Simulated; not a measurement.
# DyRuAsO: valence-band photoemission

Wanted: projected DOS of DyRuAsO, weighted into photoemission and X-ray emission spectra, at several levels of theory.

Main program and level: unnamed code; DFT, PBE, plane-wave PAW, default files, scalar-relativistic, in the first sound run; inputs show where later runs differ.

In doubt: a part-filled 4f shell, where there is one, can sit in one of many states, so energies may not be the lowest and differences between runs may mislead; derivatives with an open 4f shell can jump between states, which bears on forces and vibrations.

## 1. The structure

Symmetry: Pmmn, No. 59, orthorhombic system. Conventional cell: a = 4.008 Å, b = 4.020 Å, c = 8.005 Å, α = 90.00°, β = 90.00°, γ = 90.00°. Nearest to Dy lie 4 O at 2.23 to 2.30 Å. Nearest to Ru lie 4 As at 2.42 Å. Nearest to As lie 4 Ru at 2.42 Å. Nearest to O lie 4 Dy at 2.23 to 2.30 Å. Farther neighbours and most contacts between anions are not listed.

## 2. Self-consistent run, DOS and bands

The base run gives the projected DOS, from which the spectra are built. The DOS is taken on a denser mesh than the density.

input.yaml

```yaml
crystal:
  lattice:
    - [4.00791, 0.0, 0.0]
    - [0.0, 4.02033, 0.0]
    - [0.0, 0.0, 8.00483]
  atoms:
    - { symbol: Dy, position: [0.0, 0.0, 0.86817], spin: 5.0 }
    - { symbol: Dy, position: [0.5, 0.5, 0.13183], spin: 5.0 }
    - { symbol: Ru, position: [0.0, 0.5, 0.4993], spin: 1.0 }
    - { symbol: Ru, position: [0.5, 0.0, 0.5007], spin: 1.0 }
    - { symbol: As, position: [0.0, 0.0, 0.3318] }
    - { symbol: As, position: [0.5, 0.5, 0.6682] }
    - { symbol: O, position: [0.0, 0.5, 0.009] }
    - { symbol: O, position: [0.5, 0.0, 0.991] }
magnetization:
  spin_polarized: true
kpoints:
  mp_grid: { grid: [6, 6, 4] }
  band_path:
    path:
      - [0.0, 0.0, 0.0]
      - [0.5, 0.0, 0.0]
      - [0.5, 0.5, 0.0]
      - [0.0, 0.5, 0.0]
      - [0.0, 0.0, 0.0]
      - [0.0, 0.0, 0.5]
      - [0.5, 0.0, 0.5]
      - [0.5, 0.5, 0.5]
      - [0.0, 0.5, 0.5]
      - [0.0, 0.0, 0.5]
    npoints: 10
scf:
  occupations: { method: fermi_dirac, width: 0.02 }
  n_extra_bands: 20
hamiltonian:
  xc: pbe
  pseudopotentials: { kind: paw }
output:
  forces: true
  stress: true
  dos:
    projected: true
    de: 0.05
    e_range: [-30, 12]
    nscf_kmesh: { grid: [10, 10, 6] }
  fatbands: true
```

Launch:

```
$ dft run input.yaml --threads 4 --pin off --max-ram 8192MiB --backend cpu --events-out ev --progress --plain --runs-dir out
```

Numbers of over 12 decimals in the logs are rounded to 6 here.

Output:

```text
Dy: projections on atomic orbitals take those of the free atom [Kr 4d10] 4f10 5s2 5p6 5d0 6s2, of charge +0.00 (hamiltonian.pseudopotentials.projection_atoms); the dataset's partial waves leave at most 3.1e-4 of an orbital's norm unspanned inside its sphere
scf.n_extra_bands = 20 over 57 filled bands (N_el = 114.0): the run solves 77 bands
Engine: dft, x86_64-unknown-linux-gnu
Pseudopotentials: kind: paw
Pseudopotential: Dy, paw, valence charge 20, recommended cutoff 420 eV (normal), Dy.paw
Pseudopotential: Ru, paw, valence charge 16, recommended cutoff 420 eV (normal), Ru.paw
Pseudopotential: As, paw, valence charge 15, recommended cutoff 420 eV (normal), As.paw
Pseudopotential: O, paw, valence charge 6, recommended cutoff 420 eV (normal), O.paw
Functional definition: PBE
  parameter kappa = 0.804
  parameter beta = 0.066725
  exchange = pbe_x(kappa = kappa, mu = beta*pi^2/3)
  correlation = pbe_c(beta = beta)
Crystal: 8 atoms, lattice volume = 128.983 Å³
Basis set: ecut = 420 eV, 2483 PW (Γ), exchange–correlation on 54×54×108 points (8 copies of the dense FFT grid, shifted against one another)
Bands: 77, of which v1, the nominal top of the filled ones, is band 57 counted from 1 (56 counted from 0)
Symmetry: 8 space group operations
Space group: Pmmn (ITA 59), of the structure as read, at distance tolerance 5.1e-5 Å
Magnetic group: BNS 59.405 (UNI 503), of the structure as read, at distance tolerance 5.1e-5 Å
k-points: 48 of 144
Non-local potential: Dy, projectors of the file, l = 0: 3, l = 1: 2, l = 2: 2, l = 3: 3
Non-local potential: Ru, projectors of the file, l = 0: 3, l = 1: 2, l = 2: 2, l = 3: 1
Non-local potential: As, projectors of the file, l = 0: 2, l = 1: 2, l = 2: 3, l = 3: 1
Non-local potential: O, projectors of the file, l = 0: 2, l = 1: 2, l = 2: 1
PAW form: soft (Blöchl's): semilocal exchange-correlation on the pseudo side does not see the compensation charge
PAW one-centre angular grid: Dy, 590 points (default); XC on 64 Gauss nodes
PAW one-centre angular grid: Ru, 590 points (default); XC on 64 Gauss nodes
PAW one-centre angular grid: As, 590 points (default); XC on 64 Gauss nodes
PAW one-centre angular grid: O, 110 points (default); XC on 64 Gauss nodes
Initial density: superposition of atomic densities (chi_scale 0.1, normalization cell, long waves kept (reshape's long-wave potential 0.04 eV rms))
Starting moments: Σ|m| = 12 μB on 4 of 8 sites
Initial wavefunctions: pseudopotential atomic-orbital guess
Functional: x = pbe(κ = 0.804, μ = 0.219515), c = pbe(β = 0.066725)
SCF iter   1: F=—  HF=-43835.789185 eV  |F-HF|=—  |Δ(HF+E_count)|=         —  Δρ=4.85e-2 (↑4.85e-2 ↓4.29e-2)  dr2=1.05e1  dr2_m=6.08e-1  M=9.504 μB ∫|m|=9.611 μB  β_m=0.30  ethr=3.10e-3  ⟨swp⟩=5.9  Hψ=24885  notcnv=0  defer=81
Mixer restart at iter 1: flushing history
preconditioner: auto → Kerker (q_TF=auto, 2.673 Å⁻¹)  [metal: Δε(μ)=0.002 eV  Ē_g=16.583 eV  σ=0.020 eV  W_gap=0.02  n_scr=38 (ndim 8)  ℏωp=31.7 eV  f_vac=0.000  D(μ)=15.83/eV (n_scr^D=232)]
spin=Collinear: Kerker preconditioning applied to the charge; magnetization (m = ρ↑ − ρ↓) channel mixes plain (no charge-response kernel on spin).
SCF iter   2: F=—  HF=-43825.719159 eV  |F-HF|=—  |Δ(HF+E_count)|=    1.01e1  Δρ=3.62e-2 (↑3.62e-2 ↓2.18e-2)  dr2=4.17e0  dr2_m=3.09e-1  M=9.535 μB ∫|m|=9.612 μB  β_m=0.44  ethr=3.10e-3  ⟨swp⟩=2.8  Hψ=11525  notcnv=0  defer=1099
SCF iter   3: F=—  HF=-43823.478812 eV  |F-HF|=—  |Δ(HF+E_count)|=    2.24e0  Δρ=2.40e-2 (↑2.40e-2 ↓1.46e-2)  dr2=3.42e0  dr2_m=7.86e-2  M=9.656 μB ∫|m|=9.700 μB  β_m=0.72  ethr=3.10e-3  ⟨swp⟩=2.3  Hψ=9637  notcnv=0  defer=1018
SCF iter   4: F=—  HF=-43824.803230 eV  |F-HF|=—  |Δ(HF+E_count)|=    1.32e0  Δρ=2.65e-2 (↑2.65e-2 ↓1.85e-2)  dr2=7.93e0  dr2_m=6.30e-2  M=9.279 μB ∫|m|=9.457 μB  β_m=0.61  ethr=3.00e-3  ⟨swp⟩=3.1  Hψ=12350  notcnv=0  defer=1004  recentre
SCF iter   5: F=—  HF=-43823.480279 eV  |F-HF|=—  |Δ(HF+E_count)|=    1.32e0  Δρ=1.86e-2 (↑1.86e-2 ↓1.57e-2)  dr2=4.89e0  dr2_m=2.17e-2  M=9.294 μB ∫|m|=9.460 μB  β_m=0.66  ethr=3.00e-3  ⟨swp⟩=2.6  Hψ=9410  notcnv=0  defer=880
SCF iter   6: F=—  HF=-43819.260950 eV  |F-HF|=—  |Δ(HF+E_count)|=    4.22e0  Δρ=1.70e-2 (↑1.13e-2 ↓1.70e-2)  dr2=2.67e0  dr2_m=4.55e-2  M=9.302 μB ∫|m|=9.653 μB  β_m=0.62  ethr=3.00e-3  ⟨swp⟩=3.6  Hψ=14246  notcnv=0  defer=893
SCF iter   7: F=—  HF=-43817.136339 eV  |F-HF|=—  |Δ(HF+E_count)|=    2.12e0  Δρ=8.07e-3 (↑6.56e-3 ↓8.07e-3)  dr2=3.13e-1  dr2_m=3.29e-2  M=9.430 μB ∫|m|=9.738 μB  β_m=0.81  ethr=2.35e-3  ⟨swp⟩=4.0  Hψ=12355  notcnv=0  defer=777
SCF iter   8: F=—  HF=-43818.573585 eV  |F-HF|=—  |Δ(HF+E_count)|=    1.44e0  Δρ=6.68e-3 (↑4.51e-3 ↓6.68e-3)  dr2=1.96e-1  dr2_m=1.15e-2  M=9.642 μB ∫|m|=9.855 μB  β_m=0.90  ethr=2.75e-4  ⟨swp⟩=3.0  Hψ=10836  notcnv=0  defer=779
SCF iter   9: F=—  HF=-43821.378678 eV  |F-HF|=—  |Δ(HF+E_count)|=    2.81e0  Δρ=5.88e-3 (↑3.46e-3 ↓5.88e-3)  dr2=2.00e-1  dr2_m=1.21e-2  M=9.715 μB ∫|m|=9.921 μB  β_m=0.95  ethr=1.72e-4  ⟨swp⟩=4.5  Hψ=17265  notcnv=0  defer=787
[...]
iteration 14: the lowest order of the open f orbitals that was found in this iteration's bands is taken; the next order that was found lies 81 meV over it there
[...]
SCF 1 converged in 28 iterations: F = -43824.384517 eV  dr2 = 1.37e-8
  greatest PAW one-centre occupation: 0.999 electrons in one spin orbital (limit 2), on the As atom at site 5 (counted from 0), in its partial waves of l = 2
Symmetry: 4 space group operations
k-points: 56 of 144
Initial density: read from a saved state, or passed on in memory by an earlier SCF of this step, an earlier step, the calling program or the single point that the run made first
Starting moments: Σ|m| = 12 μB on 4 of 8 sites; this step starts from the density that it was given
[...]
preconditioner: auto → Kerker (q_TF=auto, 2.673 Å⁻¹)  [metal: Δε(μ)=0.004 eV  Ē_g=10.929 eV  σ=0.020 eV  W_gap=0.05  n_scr=38 (ndim 8)  ℏωp=28.1 eV  f_vac=0.000  D(μ)=7.42/eV (n_scr^D=64)]
spin=Collinear: Kerker preconditioning applied to the charge; magnetization (m = ρ↑ − ρ↓) channel mixes plain (no charge-response kernel on spin).
SCF iter   2: F=—  HF=-43824.384503 eV  |F-HF|=—  |Δ(HF+E_count)|=   1.43e-5  Δρ=2.72e-4 (↑1.17e-4 ↓2.72e-4)  dr2=2.00e-4  dr2_m=1.65e-5  M=9.795 μB ∫|m|=9.844 μB  ethr=8.77e-7  ⟨swp⟩=2.0  Hψ=26886  notcnv=0
SCF iter   3: F=—  HF=-43824.384518 eV  |F-HF|=—  |Δ(HF+E_count)|=   1.44e-5  Δρ=8.27e-5 (↑1.95e-5 ↓8.27e-5)  dr2=2.21e-5  dr2_m=1.79e-6  M=9.796 μB ∫|m|=9.846 μB  ethr=2.77e-7  ⟨swp⟩=1.0  Hψ=17696  notcnv=0
SCF iter   4: F=—  HF=-43824.384517 eV  |F-HF|=—  |Δ(HF+E_count)|=   1.80e-7  Δρ=7.10e-6 (↑1.91e-6 ↓7.10e-6)  dr2=1.62e-7  dr2_m=1.36e-8  M=9.798 μB ∫|m|=9.847 μB  ethr=2.62e-8  ⟨swp⟩=1.0  Hψ=17696  notcnv=0
SCF iter   5: F=-43824.384517 eV  HF=-43824.384517 eV  |F-HF|=7.96e-9  |Δ(HF+E_count)|=  7.57e-10  Δρ=1.53e-6 (↑3.82e-7 ↓1.53e-6)  dr2=7.93e-9  dr2_m=6.17e-10  M=9.797 μB ∫|m|=9.847 μB  ethr=8.77e-11  ⟨swp⟩=1.3  Hψ=17754  notcnv=0
an SCF along what the orbitals of the run's state read of its open shells (or to have them read: on a GPU, or by another smearing), with 4 of the crystal's symmetry operations given up (56 k-points in place of 48), reached no lower state that the run goes on to. This is no proof of a minimum
iter 1 solved again at ethr=7.58e-11 eV; its pass at ethr=8.77e-7 eV (dr2=8.64e-8 eV) is discarded
SCF iter   1: F=—  HF=-43824.384517 eV  |F-HF|=—  |Δ(HF+E_count)|=         —  Δρ=1.78e-6 (↑6.84e-7 ↓1.78e-6)  dr2=1.38e-8  dr2_m=6.41e-10  M=9.798 μB ∫|m|=9.847 μB  ethr=7.58e-11  ⟨swp⟩=1.9  Hψ=90962  notcnv=0
spin=Collinear: Kerker preconditioning applied to the charge; magnetization (m = ρ↑ − ρ↓) channel mixes plain (no charge-response kernel on spin).
SCF iter   2: F=—  HF=-43824.384491 eV  |F-HF|=—  |Δ(HF+E_count)|=   2.63e-5  Δρ=2.54e-4 (↑1.10e-4 ↓2.54e-4)  dr2=1.70e-4  dr2_m=1.43e-5  M=9.795 μB ∫|m|=9.844 μB  ethr=8.77e-7  ⟨swp⟩=2.0  Hψ=26865  notcnv=0
SCF iter   3: F=—  HF=-43824.384517 eV  |F-HF|=—  |Δ(HF+E_count)|=   2.62e-5  Δρ=6.70e-5 (↑1.67e-5 ↓6.70e-5)  dr2=1.48e-5  dr2_m=1.15e-6  M=9.797 μB ∫|m|=9.846 μB  ethr=2.42e-7  ⟨swp⟩=1.0  Hψ=17696  notcnv=0
SCF iter   4: F=—  HF=-43824.384517 eV  |F-HF|=—  |Δ(HF+E_count)|=   6.25e-8  Δρ=6.77e-6 (↑2.00e-6 ↓6.77e-6)  dr2=1.55e-7  dr2_m=1.26e-8  M=9.798 μB ∫|m|=9.847 μB  ethr=1.75e-8  ⟨swp⟩=1.0  Hψ=17696  notcnv=0
SCF iter   5: F=-43824.384517 eV  HF=-43824.384517 eV  |F-HF|=3.50e-9  |Δ(HF+E_count)|=   3.47e-9  Δρ=1.00e-6 (↑2.64e-7 ↓1.00e-6)  dr2=3.49e-9  dr2_m=2.63e-10  M=9.797 μB ∫|m|=9.847 μB  ethr=8.77e-11  ⟨swp⟩=1.2  Hψ=17726  notcnv=0
an SCF along what the orbitals of the run's state read of its open shells (or to have them read: on a GPU, or by another smearing), with 4 of the crystal's symmetry operations given up (56 k-points in place of 48), reached no lower state that the run goes on to. This is no proof of a minimum
NSCF: frozen V_eff on 91 k-points
NSCF: frozen V_eff on 144 k-points
SCF converged after 28 iterations
Magnetization: 9.7975 μB (61.8988 up, 52.1012 down)
Absolute magnetization: 9.8420 μB (∫|ρ↑−ρ↓|, with the PAW one-centre terms)
Spin contamination: 0.0683 ħ² per cell (⟨S²⟩ above its minimum at these occupations)
Per-site moments (μB) at R_I (Å): [(4.728414, 0.920770), (4.728414, 0.920770), (0.035990, 0.996726), (0.035990, 0.996726), (0.00253989, 0.996726), (0.00253989, 0.996726), (0.040492, 0.920770), (0.040492, 0.920770)]
Free energy (F): -43824.384517 eV
Harris-Foulkes:  -43824.384517 eV  (|F-HF|=1.45e-8)
Internal energy: -43824.374795 eV  (E = F + TS)
E sigma→0 (E₀):  -43824.379656 eV
Entropy (-TS):   -0.009723 eV (-1.215 meV/atom)
Fermi energy:    15.380174 eV
--- Per-component energies (eV) ---
  E_band       = -478.399087
  E_kinetic    = 2340.926367
  E_local      = -13154.358254  (includes V_loc(G=0)·N_el)
  E_nonlocal   = 974.337103
  E_hartree    = 5662.181717
  E_xc         = -1063.249180
  E_vxc        = -1259.303493  (∫ρ·V_xc dr)
  E_paw        = -24718.470879  (= ΣΔE_a)
  E_vpaw       = -704.369707  (= ΣTr[D̂ρ^β])
  E_aug_tail   = 0.004550  (compensation charges beyond the density's cutoff)
  E_ewald      = -13865.746219
  E_smearing   = -0.009723  (= −TS)
  E_closure    = -0.000000  (closes the sum)
  Σ components = -43824.384517   (vs F -43824.384517, Δ=0.00e0)
--- Forces (eV/Å), atoms counted from 1 ---
  atom   1  Dy     0.00000000     0.00000000     0.03350704
  atom   2  Dy     0.00000000     0.00000000    -0.03350704
  atom   3  Ru     0.00000000     0.00000000     0.08267110
  atom   4  Ru     0.00000000     0.00000000    -0.08267110
  atom   5  As     0.00000000     0.00000000    -0.12194739
  atom   6  As     0.00000000     0.00000000     0.12194739
  atom   7  O      0.00000000     0.00000000    -0.48883824
  atom   8  O      0.00000000     0.00000000     0.48883824
  max |Σ_I F_I| component: 0.00e0 eV/Å
--- Stress (GPa, compression-positive) ---
        5.424441       0.000000       0.000000
        0.000000       3.963514       0.000000
        0.000000       0.000000       3.791425
  P = ⅓ Tr σ = 4.3931 GPa (43.931 kbar)
--- Band table (eV; the first three rows and the last of 96) ---
  k-point 0 ↑: bands = [... 53 lower, 12.7677, 12.7796, 13.2170, 13.2660, 14.2622, 15.0848, 15.6604, 15.7068, ... 16 higher]
  k-point 1 ↑: bands = [... 53 lower, 12.7513, 12.7646, 13.2391, 13.2969, 14.3595, 15.1444, 15.6598, 15.7387, ... 16 higher]
  k-point 2 ↑: bands = [... 53 lower, 12.7366, 12.7511, 13.2587, 13.3243, 14.4626, 15.1800, 15.6589, 15.7720, ... 16 higher]
  k-point 47 ↓: bands = [... 53 lower, 15.1039, 15.6645, 15.6645, 15.7449, 15.7449, 16.0642, 16.0642, 16.3230, ... 16 higher]
```

Elapsed: 5.2 min, on 4 threads of AMD EPYC 7R32 (Zen 2), shared host; peak memory 3.3 GiB; 20 min of CPU time.

Reading the cycles: dr2 is the Hartree energy of the density residual (eV), the measure of convergence; HF is the Harris–Foulkes estimate of the energy, which meets the free energy F at convergence.

This step gave:

* free energy: -43824.3845 eV
* energy at zero smearing: -43824.3797 eV
* smearing term TS: 0.009723 eV
* Fermi energy: 15.38 eV
* magnetization: 9.798 μB
* absolute magnetization: 9.842 μB
* site moments: 4.728, 4.728, 0.03599, 0.03599, 0.002540, 0.002540, 0.04049, 0.04049 μB
* symmetry operations: 8
* pressure: 4.393 GPa
* zero of energy: Fermi level
* share of occupied states in no projected shell: 0.0049 of the occupied states in the window
* DOS at the Fermi level: 6.004 states/eV/cell

Electronic bands along the path, in eV, zero at the Fermi level; # counts the bands kept:

| point | up #32 | up #33 | up #35 | up #36 | down #22 | down #24 | down #25 | down #26 |
| --- | --- | --- | --- | --- | --- | --- | --- | --- |
| Γ | 0.29 | 0.34 | 1.33 | 1.76 | -0.05 | 0.18 | 0.20 | 0.33 |
| halfway | -0.47 | -0.41 | 1.75 | 1.94 | -0.23 | -0.17 | 0.05 | 0.14 |
| X | -1.58 | -0.85 | 1.87 | 1.87 | -0.34 | -0.28 | 0.18 | 0.18 |
| halfway | -1.52 | -0.78 | 0.75 | 0.75 | -0.35 | -0.28 | 0.16 | 0.16 |
| S | -1.74 | -0.73 | -0.35 | -0.35 | -0.34 | -0.32 | -0.30 | -0.30 |
| halfway | -1.48 | -0.76 | 0.71 | 0.71 | -0.34 | -0.28 | 0.16 | 0.16 |
| Y | -1.59 | -0.86 | 1.96 | 1.96 | -0.32 | -0.29 | 0.15 | 0.15 |
| halfway | -0.49 | -0.37 | 1.75 | 1.92 | -0.26 | -0.16 | 0.04 | 0.12 |
| Γ | 0.29 | 0.34 | 1.33 | 1.76 | -0.05 | 0.18 | 0.20 | 0.33 |
| halfway | 0.29 | 0.37 | 1.25 | 1.76 | -0.04 | 0.26 | 0.30 | 0.33 |
| Z | 0.29 | 0.40 | 1.30 | 1.76 | -0.03 | 0.33 | 0.37 | 0.45 |
| halfway | -0.47 | -0.41 | 1.87 | 2.02 | -0.31 | -0.11 | 0.01 | 0.15 |
| U | -1.57 | -1.05 | 2.00 | 2.00 | -0.35 | -0.28 | 0.13 | 0.13 |
| halfway | -1.42 | -0.82 | 0.50 | 0.50 | -0.35 | -0.28 | 0.15 | 0.15 |
| R | -1.66 | -0.85 | -0.34 | -0.34 | -0.35 | -0.34 | -0.26 | -0.26 |
| halfway | -1.44 | -0.79 | 0.55 | 0.55 | -0.34 | -0.29 | 0.13 | 0.13 |
| T | -1.58 | -1.03 | 2.15 | 2.15 | -0.33 | -0.29 | 0.10 | 0.10 |
| halfway | -0.50 | -0.45 | 1.81 | 2.19 | -0.28 | -0.12 | 0.03 | 0.13 |
| Z | 0.29 | 0.40 | 1.30 | 1.76 | -0.03 | 0.33 | 0.37 | 0.45 |

Of the projections kept (Dy s, Dy d, Dy f, Ru s, Ru d, As s, As p, O s, O p, not projected), the largest for each band there; the rest of the weight can lie on other orbitals:

| point | up #32 | up #33 | up #35 | up #36 | down #22 | down #24 | down #25 | down #26 |
| --- | --- | --- | --- | --- | --- | --- | --- | --- |
| Γ | Ru d 0.99 | Ru d 0.65 | As p 0.26 | Ru d 1.00 | Dy f 0.99 | Dy f 0.56 | Dy f 0.45 | Ru d 0.99 |
| X | Ru d 0.90 | Ru d 0.69 | Ru d 0.29 | Ru d 0.29 | Dy f 0.92 | Dy f 0.97 | Dy f 0.89 | Dy f 0.89 |
| S | As p 0.69 | Ru d 0.59 | Ru d 0.99 | Ru d 0.99 | Ru d 0.97 | Dy f 0.92 | Dy f 0.99 | Dy f 0.99 |
| Y | Ru d 0.91 | Ru d 0.70 | Ru d 0.29 | Ru d 0.29 | Dy f 0.92 | Dy f 0.97 | Dy f 0.90 | Dy f 0.90 |
| Γ | Ru d 0.99 | Ru d 0.65 | As p 0.26 | Ru d 1.00 | Dy f 0.99 | Dy f 0.56 | Dy f 0.45 | Ru d 0.99 |
| Z | Ru d 0.99 | Ru d 0.61 | As p 0.38 | Ru d 1.00 | Dy f 0.91 | Ru d 0.99 | Dy f 0.99 | Dy f 0.98 |

The DOS has structure finer than the step of the table below, so its rows give means over 1 eV, whole bins alone (the curve runs from -25.1 to 6.12 eV). Peaks (eV: height): total -3.9: 23.8, -3.6: 23.1, -2.8: 23.6, -0.3: 24.8; Dy 4f -3.9: 18.0, -0.3: 20.2, 0.4: 17.3, 0.9: 20.0; Ru 4d -3.5: 3.77, -1.3: 4.85, -1.0: 6.61, 2.0: 4.05; O 2p -4.8: 4.52, -4.5: 5.23, -3.3: 3.33, -2.8: 3.39; As 4p -5.2: 2.59, -4.8: 2.19, -3.6: 2.07, -2.7: 2.18.

* holds the states left over by the projection beside any projected weight of its own. DOS against E, zero at the Fermi level; means over each step; 7 of 14 lines; values in states/eV/cell:

| E (eV) | total | Dy 4f | Ru 4d | O 2p | As 4p | Dy 5d | As 4s |
| --- | --- | --- | --- | --- | --- | --- | --- |
| -24 | 0.273 | 2.7e-4 | 1.3e-4 | 8.0e-4 | 0.00191 | 0.00945 | 1.0e-4 |
| -23 | 5.00 | 0.00204 | 0.00199 | 0.0707 | 0.0138 | 0.0630 | 0.00171 |
| -22 | 2.67 | 0.00225 | 0.00154 | 0.0241 | 0.0123 | 0.0801 | 0.00174 |
| -21 | 4.05 | 7.2e-4 | 0.00205 | 0.0724 | 0.0102 | 0.0235 | 0.00117 |
| -20 | 0 | 0 | 0 | 0 | 0 | 0 | 0 |
| -19 | 0 | 0 | 0 | 0 | 0 | 0 | 0 |
| -18 | 1.04 | 0.0126 | 3.2e-5 | 8.3e-4 | 6.1e-4 | 0.132 | 1.0e-4 |
| -17 | 2.95 | 0.0228 | 1.5e-4 | 0.00288 | 0.00204 | 0.298 | 2.1e-4 |
| -16 | 0.0133 | 7.6e-5 | 0 | 0 | 4.0e-6 | 0.00120 | 0 |
| -15 | 0 | 0 | 0 | 0 | 0 | 0 | 0 |
| -14 | 0 | 0 | 0 | 0 | 0 | 0 | 0 |
| -13 | 0 | 0 | 0 | 0 | 0 | 0 | 0 |
| -12 | 0.921 | 7.9e-4 | 0.0296 | 0.00136 | 0.0134 | 0.0601 | 0.530 |
| -11 | 3.08 | 0.00465 | 0.365 | 0.00475 | 0.0181 | 0.253 | 2.18 |
| -10 | 0 | 0 | 0 | 0 | 0 | 0 | 0 |
| -9 | 0 | 0 | 0 | 0 | 0 | 0 | 0 |
| -8 | 0 | 0 | 0 | 0 | 0 | 0 | 0 |
| -7 | 0 | 0 | 0 | 0 | 0 | 0 | 0 |
| -6 | 1.20 | 0.0253 | 0.248 | 0.270 | 0.331 | 0.166 | 0.00679 |
| -5 | 8.06 | 0.507 | 1.49 | 2.60 | 1.81 | 0.924 | 0.0461 |
| -4 | 15.0 | 7.87 | 1.87 | 2.66 | 1.49 | 0.782 | 0.0367 |
| -3 | 13.7 | 5.34 | 2.99 | 2.83 | 1.69 | 0.474 | 0.0581 |
| -2 | 4.20 | 0.538 | 1.96 | 0.887 | 0.443 | 0.183 | 0.0552 |
| -1 | 6.15 | 0.345 | 4.66 | 0.154 | 0.564 | 0.179 | 0.0919 |
| 0 | 10.2 | 7.41 | 1.91 | 0.160 | 0.346 | 0.191 | 0.0429 |
| 1 | 7.28 | 5.68 | 0.612 | 0.193 | 0.363 | 0.246 | 0.0230 |
| 2 | 5.09 | 0.147 | 2.22 | 0.169 | 1.36 | 0.737 | 0.0450 |
| 3 | 1.43 | 0.0179 | 0.327 | 0.0535 | 0.428 | 0.397 | 0.0536 |
| 4 | 4.35 | 0.00487 | 0.331 | 0.155 | 0.283 | 2.73 | 0.360 |
| 5 | 5.41 | 0.00677 | 0.254 | 0.224 | 0.376 | 3.29 | 0.223 |

Simulated valence spectra by photon energy, shown to 13 eV, since a deeper line would dwarf them at some energies; the 100 % can be that line's tail at the edge; this run's widths, added to any smearing of the DOS itself: Gaussian 0.1 eV, Lorentzian 0.05 eV plus 0.05 an eV of depth. Intensity against binding energy, zero at the Fermi level; values in % of the maximum within 13 eV:

| binding energy (eV) | 21.2 eV | 60 eV | 1486.7 eV | 8047.8 eV |
| --- | --- | --- | --- | --- |
| -1 | 1.06 | 0.707 | 0.475 | 1.02 |
| 0 | 20.2 | 15.6 | 13.1 | 16.9 |
| 1 | 88.9 | 32.8 | 15.9 | 37.6 |
| 2 | 38.0 | 18.6 | 8.51 | 17.2 |
| 3 | 87.6 | 61.0 | 34.1 | 50.0 |
| 4 | 71.2 | 68.9 | 51.6 | 62.6 |
| 5 | 62.0 | 30.7 | 10.4 | 32.7 |
| 6 | 10.4 | 4.93 | 1.91 | 6.71 |
| 7 | 1.84 | 1.11 | 0.567 | 2.24 |
| 8 | 0.914 | 0.623 | 0.367 | 2.16 |
| 9 | 0.625 | 0.482 | 0.339 | 3.01 |
| 10 | 0.709 | 0.606 | 0.552 | 6.97 |
| 11 | 4.55 | 3.63 | 4.13 | 61.9 |
| 12 | - | 1.27 | 1.58 | 25.0 |

(Part 1 of 4 ends here.)

[Logs are printed without paths, hosts, clocks, repeated set-up lines and the standing remarks that a program may print on its own settings, such as how far it seeks lower states.]

[Hosts, paths, dates, database ids (printed as entryN), source tags and the programs' standing remarks are cut or masked in the printed files.]

[Maps of the electrostatic potential energy from the program leave out the sawtooth potential of an applied field or a dipole correction, so their vacuum need not be flat; work functions include it.]

[Peak lists hold at most the 14 tallest peaks of each spectrum; further lines can be left out.]
